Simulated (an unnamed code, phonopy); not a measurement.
**How NaF (Villiaumite, Fm-3m) expands on warming**

How much does NaF (Villiaumite) expand with temperature?

Measurements to reproduce:
- volume expansion coefficient 95.1 1e-6/K and heat capacity C_P per formula unit 46.9 J/mol/K near room temperature (given in “High-Throughput Prediction of Finite-Temperature Properties using the Quasi-Harmonic Approximation”, 2016, arXiv:1603.06924)
- volume expansion coefficient 102.6 1e-6/K near room temperature (given in “Descriptors for thermal expansion in solids”, 2017, arXiv:1701.03966)

Program: the unnamed code. Level of theory: DFT r2SCAN, scalar-relativistic, plane waves, PAW. Results are calculated unless marked as measured.

Report form: the programs' logs are mostly left out.

### 1. Set-up

Symmetry: Fm-3m, No. 225, cubic system. Conventional cell: a = 4.640 Å, b = 4.640 Å, c = 4.640 Å, α = 90.00°, β = 90.00°, γ = 90.00°. Nearest to Na lie 6 F at 2.32 Å. F has 6 Na at 2.32 Å nearest. Farther neighbours and most contacts between anions are not listed.

### 2. Probe on a coarse mesh

Before spending time, one coarse run tells the gap and the pressure of the starting cell.

The input, input.yaml:

```yaml
crystal:
  lattice:
    - [0.0, 2.32, 2.32]
    - [2.32, 0.0, 2.32]
    - [2.32, 2.32, 0.0]
  atoms:
    - { symbol: Na, position: [0.0, 0.0, 0.0] }
    - { symbol: F, position: [0.5, 0.5, 0.5] }
kpoints:
  mp_grid: { grid: [6, 6, 6] }
hamiltonian:
  xc: r2scan
scf:
  occupations: { method: gaussian, width: 0.1 }
  lower_state_search: "off"
output:
  forces: true
  stress: true
  eigenvalues: true
```

Started as:

```
$ dft run input.yaml --threads 4 --pin off --max-ram 16384MiB --backend cpu --events-out ev --progress --plain --runs-dir out
```

The job ended after 1.2 s (4 threads of Arm Neoverse V1, shared host; peak memory 0.31 GiB).

A gap read on the k-mesh alone can miss the band edges.

Numbers from this step:

- pressure: -1.502 GPa
- gap on the k-mesh: 7.113 eV
- volume per atom: 12.49 Å³/atom

The start is under -1.5 GPa at this level and looks like an insulator or semiconductor on this mesh.

### 3. Relaxation

The vibrations must be taken about the equilibrium of this functional, not about the starting cell, so the structure is relaxed.

input.yaml, the sections that differ from step 2:

```yaml
kpoints:
  mp_grid: { grid: [8, 8, 8] }
scf:
  occupations: { method: gaussian, width: 0.02 }
  lower_state_search: "off"
relax:
  adjacent_minimum: "off"
  f_tol: 0.005
  max_steps: 80
  cell: { stress_tol: 0.05 }
# crystal, hamiltonian, output: as in step 2
```

It took 2.8 s on 4 threads; peak memory 0.34 GiB; 8.6 s of CPU time.

Relaxation path:

| step | energy less that of the first step (eV) | largest force component (eV/Å) | pressure (GPa) | volume (Å³) |
| --- | --- | --- | --- | --- |
| 1 | 0.0000 | 0.0000 | -1.50 | 24.97 |
| 2 | -0.0022 | 0.0000 | -0.98 | 24.70 |
| 3 | -0.0039 | 0.0000 | 0.06 | 24.21 |
| 4 | -0.0039 | 0.0000 | 0.00 | 24.24 |
| 5* | -0.0035 | 0.0000 | 0.01 | 24.24 |

Relaxation steps marked * repeat the geometry before them on a plane-wave basis chosen anew for their cell, so energy and pressure can jump there.

Forces are held to the 48 operations that the run works with; a distortion that breaks them can't arise in this run.

| conventional cell, symmetrised | before | after | change |
| --- | --- | --- | --- |
| a (Å) | 4.640 | 4.594 | -1.0 % |
| b (Å) | 4.640 | 4.594 | -1.0 % |
| c (Å) | 4.640 | 4.594 | -1.0 % |
| volume (Å³/atom) | 12.49 | 12.12 | -2.9 % |

The relaxed structure:

```cif
data_structure
_symmetry_space_group_name_H-M 'P 1'
_symmetry_Int_Tables_number 1
_cell_length_a 3.2485
_cell_length_b 3.2485
_cell_length_c 3.2485
_cell_angle_alpha 60.000
_cell_angle_beta 60.000
_cell_angle_gamma 60.000
_cell_volume 24.24
loop_
_atom_site_label
_atom_site_type_symbol
_atom_site_fract_x
_atom_site_fract_y
_atom_site_fract_z
_atom_site_occupancy
Na1 Na 0.00000 0.00000 0.00000 1
F2 F 0.50000 0.50000 0.50000 1
```

Numbers from this step:

| Item | Value |
| --- | --- |
| pressure | 0.01175 GPa |
| gap on the k-mesh | 7.282 eV |
| volume per atom | 12.12 Å³/atom |

The relaxation ends with a pressure of 0.01 GPa.

### 4. Relaxing to small residual forces and stress

The relaxation is repeated with tighter thresholds on force and stress, since phonons are sensitive to what is left; a change of mesh or smearing in the input moves the cell too.

input.yaml, the sections that differ from step 3:

```yaml
crystal:
  lattice:
    - [0.0, 2.2970683946, 2.2970683946]
    - [2.2970683946, 0.0, 2.2970683946]
    - [2.2970683946, 2.2970683946, 0.0]
  atoms:
    - { symbol: Na, position: [0.0, 0.0, 0.0] }
    - { symbol: F, position: [0.5, 0.5, 0.5] }
scf:
  occupations: { method: fixed }
  lower_state_search: "off"
relax:
  adjacent_minimum: "off"
  f_tol: 0.001
  max_steps: 60
  cell: { stress_tol: 0.01 }
# kpoints, hamiltonian, output: as in step 3
```

Wall time 1.7 s (4 threads); peak memory 0.34 GiB; 5.1 s of CPU time.

Little changed from the start: no atom moved by 0.005 Å and no cell edge by 0.1 %.

Numbers from this step:

```
pressure : 0.007652 GPa
```

The residual pressure is 0.0077 GPa, small enough for phonons.

### 5. The quasi-harmonic study

Thermal expansion follows from how the free energy of the vibrations (and of the electrons in a metal) changes with strain, so the program makes strained cells, their phonons and a fit in one run.

input.yaml, the sections that differ from step 4:

```yaml
crystal:
  lattice:
    - [0.0, 2.2971262911, 2.2971262911]
    - [2.2971262911, 0.0, 2.2971262911]
    - [2.2971262911, 2.2971262911, 0.0]
  atoms:
    - { symbol: Na, position: [0.0, 0.0, 0.0] }
    - { symbol: F, position: [0.5, 0.5, 0.5] }
output:
  eigenvalues: true
phonons:
  method: dfpt
  qmesh: [4, 4, 4]
  temperatures: { t_max: 800.0, t_step: 50 }
  thermal_expansion: {}
# kpoints, hamiltonian, scf: as in step 4
# relax: removed
```

Wall time 51 min (4 threads); peak memory 5.9 GiB; 3.3 h of CPU time.

This step gave:

```yaml
pressure: -0.003269 GPa
gap_on_the_k_mesh: 7.281 eV
volume_expansion_coefficient_at_298_k: 103.3 1e-6/K
c_p_at_298_k: 23.71 J/mol-atom/K
entropy_at_298_k: 25.85 J/mol-atom/K
isothermal_bulk_modulus_at_298_k: 46.05 GPa
grueneisen_parameter_at_298_k: 1.590
volume_at_298_k: 12.55 Å³/atom
principal_linear_expansion_coefficients_at_298_k: 34.43, 34.43, 34.43 1e-6/K
```

Strained cells of the study; zero-point energy where phonons were solved; the pressures are stresses at a fixed cutoff and can carry an offset from the finite basis. Expansion cells, by row:

| cell | \|a\| (Å) | \|b\| (Å) | \|c\| (Å) | V (Å³/atom) | E - E_lowest (meV/atom) | pressure, compression positive (GPa) | gap (eV) | zero-point energy (meV/atom) |
| --- | --- | --- | --- | --- | --- | --- | --- | --- |
| 1 | 3.249 | 3.249 | 3.249 | 12.12 | 0 | -0.105 | 7.281 | - |
| 2 | 3.275 | 3.275 | 3.275 | 12.41 | 1.139 | -1.331 | 7.145 | - |
| 3 | 3.223 | 3.223 | 3.223 | 11.84 | 1.187 | 1.266 | 7.422 | - |
| 4 | 3.249 | 3.249 | 3.249 | 12.12 | 0.002 | -0.118 | 7.28 | 43.19 |
| 5 | 3.265 | 3.265 | 3.265 | 12.31 | 0.462 | -0.901 | 7.194 | 42.17 |
| 6 | 3.276 | 3.276 | 3.276 | 12.43 | 1.268 | -1.39 | 7.138 | 41.51 |
| 7 | 3.303 | 3.303 | 3.303 | 12.74 | 4.933 | -2.52 | 7 | 39.85 |
| 8 | 3.331 | 3.331 | 3.331 | 13.06 | 10.81 | -3.518 | 6.867 | 38.23 |
| 9 | 3.359 | 3.359 | 3.359 | 13.39 | 18.77 | -4.396 | 6.737 | 36.63 |
| 10 | 3.387 | 3.387 | 3.387 | 13.73 | 28.66 | -5.166 | 6.612 | 35.05 |
| 11 | 3.217 | 3.217 | 3.217 | 11.77 | 1.843 | 1.621 | 7.457 | - |
| 12 | 3.233 | 3.233 | 3.233 | 11.94 | 0.439 | 0.722 | 7.367 | - |
| 13 | 3.414 | 3.414 | 3.414 | 14.06 | 39.87 | -5.811 | 6.495 | - |

Quasi-harmonic; a, b, c are the run's own cell vectors. Expansion, by row:

| T (K) | a (Å) | b (Å) | c (Å) | alpha (deg) | beta (deg) | gamma (deg) | cell volume (Å³/cell) | alpha_a (1e-6/K) | alpha_b (1e-6/K) | alpha_c (1e-6/K) | alpha_V (1e-6/K) | C_P (J/mol-atom/K) | C_V (J/mol-atom/K) | S (J/mol-atom/K) | B_T (GPa) | B_S (GPa) | Grueneisen | extrapolation | fit error (1e-6/K) |
| --- | --- | --- | --- | --- | --- | --- | --- | --- | --- | --- | --- | --- | --- | --- | --- | --- | --- | --- | --- |
| 0 | 3.267 | 3.267 | 3.267 | 60 | 60 | 60 | 24.65 | 0 | 0 | 0 | 0 | 0 | 0 | 0 | 51.76 | 51.76 | - | 0 | 0 |
| 50 | 3.267 | 3.267 | 3.267 | 60 | 60 | 60 | 24.65 | 3.06 | 3.06 | 3.06 | 9.17 | 2.844 | 2.842 | 0.913 | 51.7 | 51.72 | 1.238 | 0 | 0.01 |
| 100 | 3.268 | 3.268 | 3.268 | 60 | 60 | 60 | 24.69 | 14.92 | 14.92 | 14.92 | 44.76 | 11.56 | 11.48 | 5.588 | 51.06 | 51.4 | 1.479 | 0 | 0.02 |
| 150 | 3.272 | 3.272 | 3.272 | 60 | 60 | 60 | 24.76 | 23.48 | 23.48 | 23.48 | 70.45 | 17.37 | 17.09 | 11.49 | 49.98 | 50.79 | 1.536 | 0 | 0.04 |
| 200 | 3.276 | 3.276 | 3.276 | 60 | 60 | 60 | 24.86 | 28.57 | 28.57 | 28.57 | 85.71 | 20.57 | 20.04 | 16.97 | 48.73 | 50.03 | 1.56 | 0 | 0.04 |
| 250 | 3.281 | 3.281 | 3.281 | 60 | 60 | 60 | 24.97 | 31.95 | 31.95 | 31.95 | 95.84 | 22.48 | 21.66 | 21.78 | 47.39 | 49.18 | 1.576 | 0 | 0.04 |
| 298.1 | 3.286 | 3.286 | 3.286 | 60 | 60 | 60 | 25.09 | 34.43 | 34.43 | 34.43 | 103.3 | 23.71 | 22.6 | 25.85 | 46.05 | 48.3 | 1.59 | 0 | 0.05 |
| 300 | 3.286 | 3.286 | 3.286 | 60 | 60 | 60 | 25.1 | 34.52 | 34.52 | 34.52 | 103.6 | 23.75 | 22.63 | 26 | 45.99 | 48.27 | 1.591 | 0 | 0.05 |
| 350 | 3.292 | 3.292 | 3.292 | 60 | 60 | 60 | 25.23 | 36.73 | 36.73 | 36.73 | 110.2 | 24.68 | 23.24 | 29.73 | 44.55 | 47.3 | 1.605 | 0 | 0.1 |
| 400 | 3.298 | 3.298 | 3.298 | 60 | 60 | 60 | 25.37 | 38.81 | 38.81 | 38.81 | 116.4 | 25.43 | 23.64 | 33.08 | 43.05 | 46.29 | 1.619 | 0 | 0.16 |
| 450 | 3.305 | 3.305 | 3.305 | 60 | 60 | 60 | 25.53 | 40.89 | 40.89 | 40.89 | 122.7 | 26.09 | 23.93 | 36.11 | 41.48 | 45.23 | 1.635 | 0 | 0.2 |
| 500 | 3.312 | 3.312 | 3.312 | 60 | 60 | 60 | 25.69 | 43.09 | 43.09 | 43.09 | 129.3 | 26.71 | 24.13 | 38.89 | 39.86 | 44.11 | 1.652 | 0 | 0.17 |
| 550 | 3.319 | 3.319 | 3.319 | 60 | 60 | 60 | 25.86 | 45.49 | 45.49 | 45.49 | 136.5 | 27.33 | 24.28 | 41.47 | 38.16 | 42.94 | 1.67 | 0 | 0.08 |
| 600 | 3.327 | 3.327 | 3.327 | 60 | 60 | 60 | 26.04 | 48.19 | 48.19 | 48.19 | 144.6 | 27.98 | 24.4 | 43.87 | 36.37 | 41.7 | 1.69 | 0 | 0.35 |
| 650 | 3.335 | 3.335 | 3.335 | 60 | 60 | 60 | 26.24 | 51.31 | 51.31 | 51.31 | 153.9 | 28.68 | 24.49 | 46.14 | 34.47 | 40.38 | 1.712 | 0 | 0.81 |
| 700 | 3.344 | 3.344 | 3.344 | 60 | 60 | 60 | 26.45 | 55.01 | 55.01 | 55.01 | 165 | 29.49 | 24.56 | 48.29 | 32.46 | 38.97 | 1.737 | 0 | 1.25 |
| 750 | 3.354 | 3.354 | 3.354 | 60 | 60 | 60 | 26.67 | 59.53 | 59.53 | 59.53 | 178.6 | 30.44 | 24.62 | 50.36 | 30.29 | 37.45 | 1.765 | 0 | 1.05 |
| 800 | 3.364 | 3.364 | 3.364 | 60 | 60 | 60 | 26.92 | 65.26 | 65.26 | 65.26 | 195.8 | 31.61 | 24.67 | 52.36 | 27.94 | 35.81 | 1.798 | 0 | 1.37 |

Table of expansion coefficient by temperature; values in 1e-6/K:

| temperature (K) | volume | principal 1 |
| --- | --- | --- |
| 0 | 0 | 0 |
| 50 | 9.17 | 3.06 |
| 100 | 44.8 | 14.9 |
| 150 | 70.5 | 23.5 |
| 200 | 85.7 | 28.6 |
| 250 | 95.8 | 31.9 |
| 298 | 103 | 34.4 |
| 300 | 104 | 34.5 |
| 350 | 110 | 36.7 |
| 400 | 116 | 38.8 |
| 450 | 123 | 40.9 |
| 500 | 129 | 43.1 |
| 550 | 136 | 45.5 |
| 600 | 145 | 48.2 |
| 650 | 154 | 51.3 |
| 700 | 165 | 55.0 |
| 750 | 179 | 59.5 |
| 800 | 196 | 65.3 |

At 298 K the volume expansion is 103 × 10⁻⁶/K and B_T is 46.0 GPa. The program raised the cutoff to 580 eV by itself: with no cutoff typed, the study takes about 1.16 times the default for its relaxations and scales it with the volume for the phonons.

### 6. Free-energy fit

This step: DFT r2SCAN, scalar-relativistic, plane waves, PAW (phonopy 4.10.0).

This step gave:

```
volume expansion coefficient at 300 K : 103.1 1e-6/K
isothermal bulk modulus at 300 K      : 46.07 GPa
C_P at 300 K                          : 23.79 J/mol-atom/K
Grüneisen parameter at 300 K          : 1.586
```

Energy (each curve on its own zero) against volume; values in meV/atom:

| volume (Å³/atom) | static | F at 0 K | F at 300 K | F at 800 K |
| --- | --- | --- | --- | --- |
| 12.124 | 0 | 3.67 | 7.66 | 18.9 |
| 12.307 | 0.46 | 3.11 | 6.14 | 14.5 |
| 12.430 | 1.27 | 3.25 | 5.61 | 12.1 |
| 12.743 | 4.93 | 5.27 | 5.88 | 7.38 |
| 13.065 | 10.8 | 9.52 | 8.26 | 4.59 |
| 13.394 | 18.8 | 15.9 | 12.6 | 3.5 |
| 13.732 | 28.7 | 24.2 | 18.7 | 3.91 |

Phonopy-qha, vinet fit of F(V) at each temperature. Qha vinet, by row:

| T (K) | fitted volume (Å³/atom) | alpha_V (1e-6/K) | B_T (GPa) | C_P (J/mol-atom/K) | Grueneisen |
| --- | --- | --- | --- | --- | --- |
| 100 | 12.34 | 42.66 | 51.19 | 11.07 | 1.414 |
| 150 | 12.38 | 68.5 | 50.12 | 17.23 | 1.498 |
| 200 | 12.43 | 84.58 | 48.86 | 20.58 | 1.544 |
| 250 | 12.49 | 95.13 | 47.51 | 22.52 | 1.568 |
| 300 | 12.55 | 103.1 | 46.07 | 23.79 | 1.586 |
| 350 | 12.61 | 110 | 44.58 | 24.72 | 1.602 |
| 400 | 12.69 | 116.4 | 43.02 | 25.47 | 1.618 |
| 450 | 12.76 | 122.9 | 41.4 | 26.13 | 1.635 |
| 500 | 12.84 | 129.8 | 39.72 | 26.75 | 1.653 |
| 550 | 12.93 | 137.4 | 37.97 | 27.37 | 1.672 |
| 600 | 13.02 | 145.8 | 36.15 | 28.03 | 1.694 |
| 650 | 13.12 | 155.4 | 34.26 | 28.75 | 1.717 |
| 700 | 13.22 | 166.4 | 32.3 | 29.55 | 1.743 |
| 750 | 13.34 | 179.5 | 30.26 | 30.49 | 1.772 |

Volume expansion coefficient against temperature; values in 1e-6/K:

| temperature (K) | phonopy-qha, Vinet | unnamed code's own study |
| --- | --- | --- |
| 100 | 42.7 | 44.8 |
| 150 | 68.5 | 70.5 |
| 200 | 84.6 | 85.7 |
| 250 | 95.1 | 95.8 |
| 300 | 103 | 104 |
| 350 | 110 | 110 |
| 400 | 116 | 116 |
| 450 | 123 | 123 |
| 500 | 130 | 129 |
| 550 | 137 | 136 |
| 600 | 146 | 145 |
| 650 | 155 | 154 |
| 700 | 166 | 165 |
| 750 | 179 | 179 |

The fit gives a volume expansion of 103 × 10⁻⁶/K at 300 K, against 103 at 298 K from the study itself, whose static fit uses more cells.

### 7. Summary of results

```yaml
settings_of_these_figures: r2SCAN, 580 eV, k 8×8×8, q 4×4×4
volume_expansion_coefficient_at_298_k: 103.3 1e-6/K
c_p_at_298_k: 23.71 J/mol-atom/K
entropy_at_298_k: 25.85 J/mol-atom/K
isothermal_bulk_modulus_at_298_k: 46.05 GPa
grueneisen_parameter_at_298_k: 1.590
volume_at_298_k: 12.55 Å³/atom
principal_linear_expansion_coefficients_at_298_k: 34.43, 34.43, 34.43 1e-6/K
```

Near room temperature NaF (Villiaumite) expands by 103 × 10⁻⁶/K in volume by r2SCAN, with C_P = 23.7 J/(mol K) per mole of atoms and B_T = 46.0 GPa. Between 298.15 and 800 K the bulk modulus falls by 39 % and the Grüneisen parameter grows; in this range the quasi-harmonic approximation, which lacks anharmonicity at fixed volume, tends to overshoot. C_P at room temperature is 95 % of the classical 3R an atom; C_V is 91 %, and the rest is expansion work. A measured volume expansion coefficient near room temperature is 95.1 1e-6/K (arXiv:1603.06924); the calculated 103 1e-6/K differs by +9 %. A measured heat capacity per formula unit near room temperature is 46.9 J/mol/K (arXiv:1603.06924); the calculated 47.4 J/mol/K differs by +1 %. The PAW files were made for PBE and are used here under another functional, for which the program regenerates the frozen cores.

[Logs are printed without paths, hosts, clocks, repeated set-up lines and the standing remarks that a program may print on its own settings, such as how far it seeks lower states.]

[Hosts, paths, dates, database ids (printed as entryN), source tags and the programs' standing remarks are cut or masked in the printed files.]

[A step with changed settings may run another functional than the one named; its input shows which.]

[Pressures of single members of a volume series are the stress at the run's cutoff; with an incomplete basis they can lie off −dE/dV of the same runs, and they are not shown converged.]
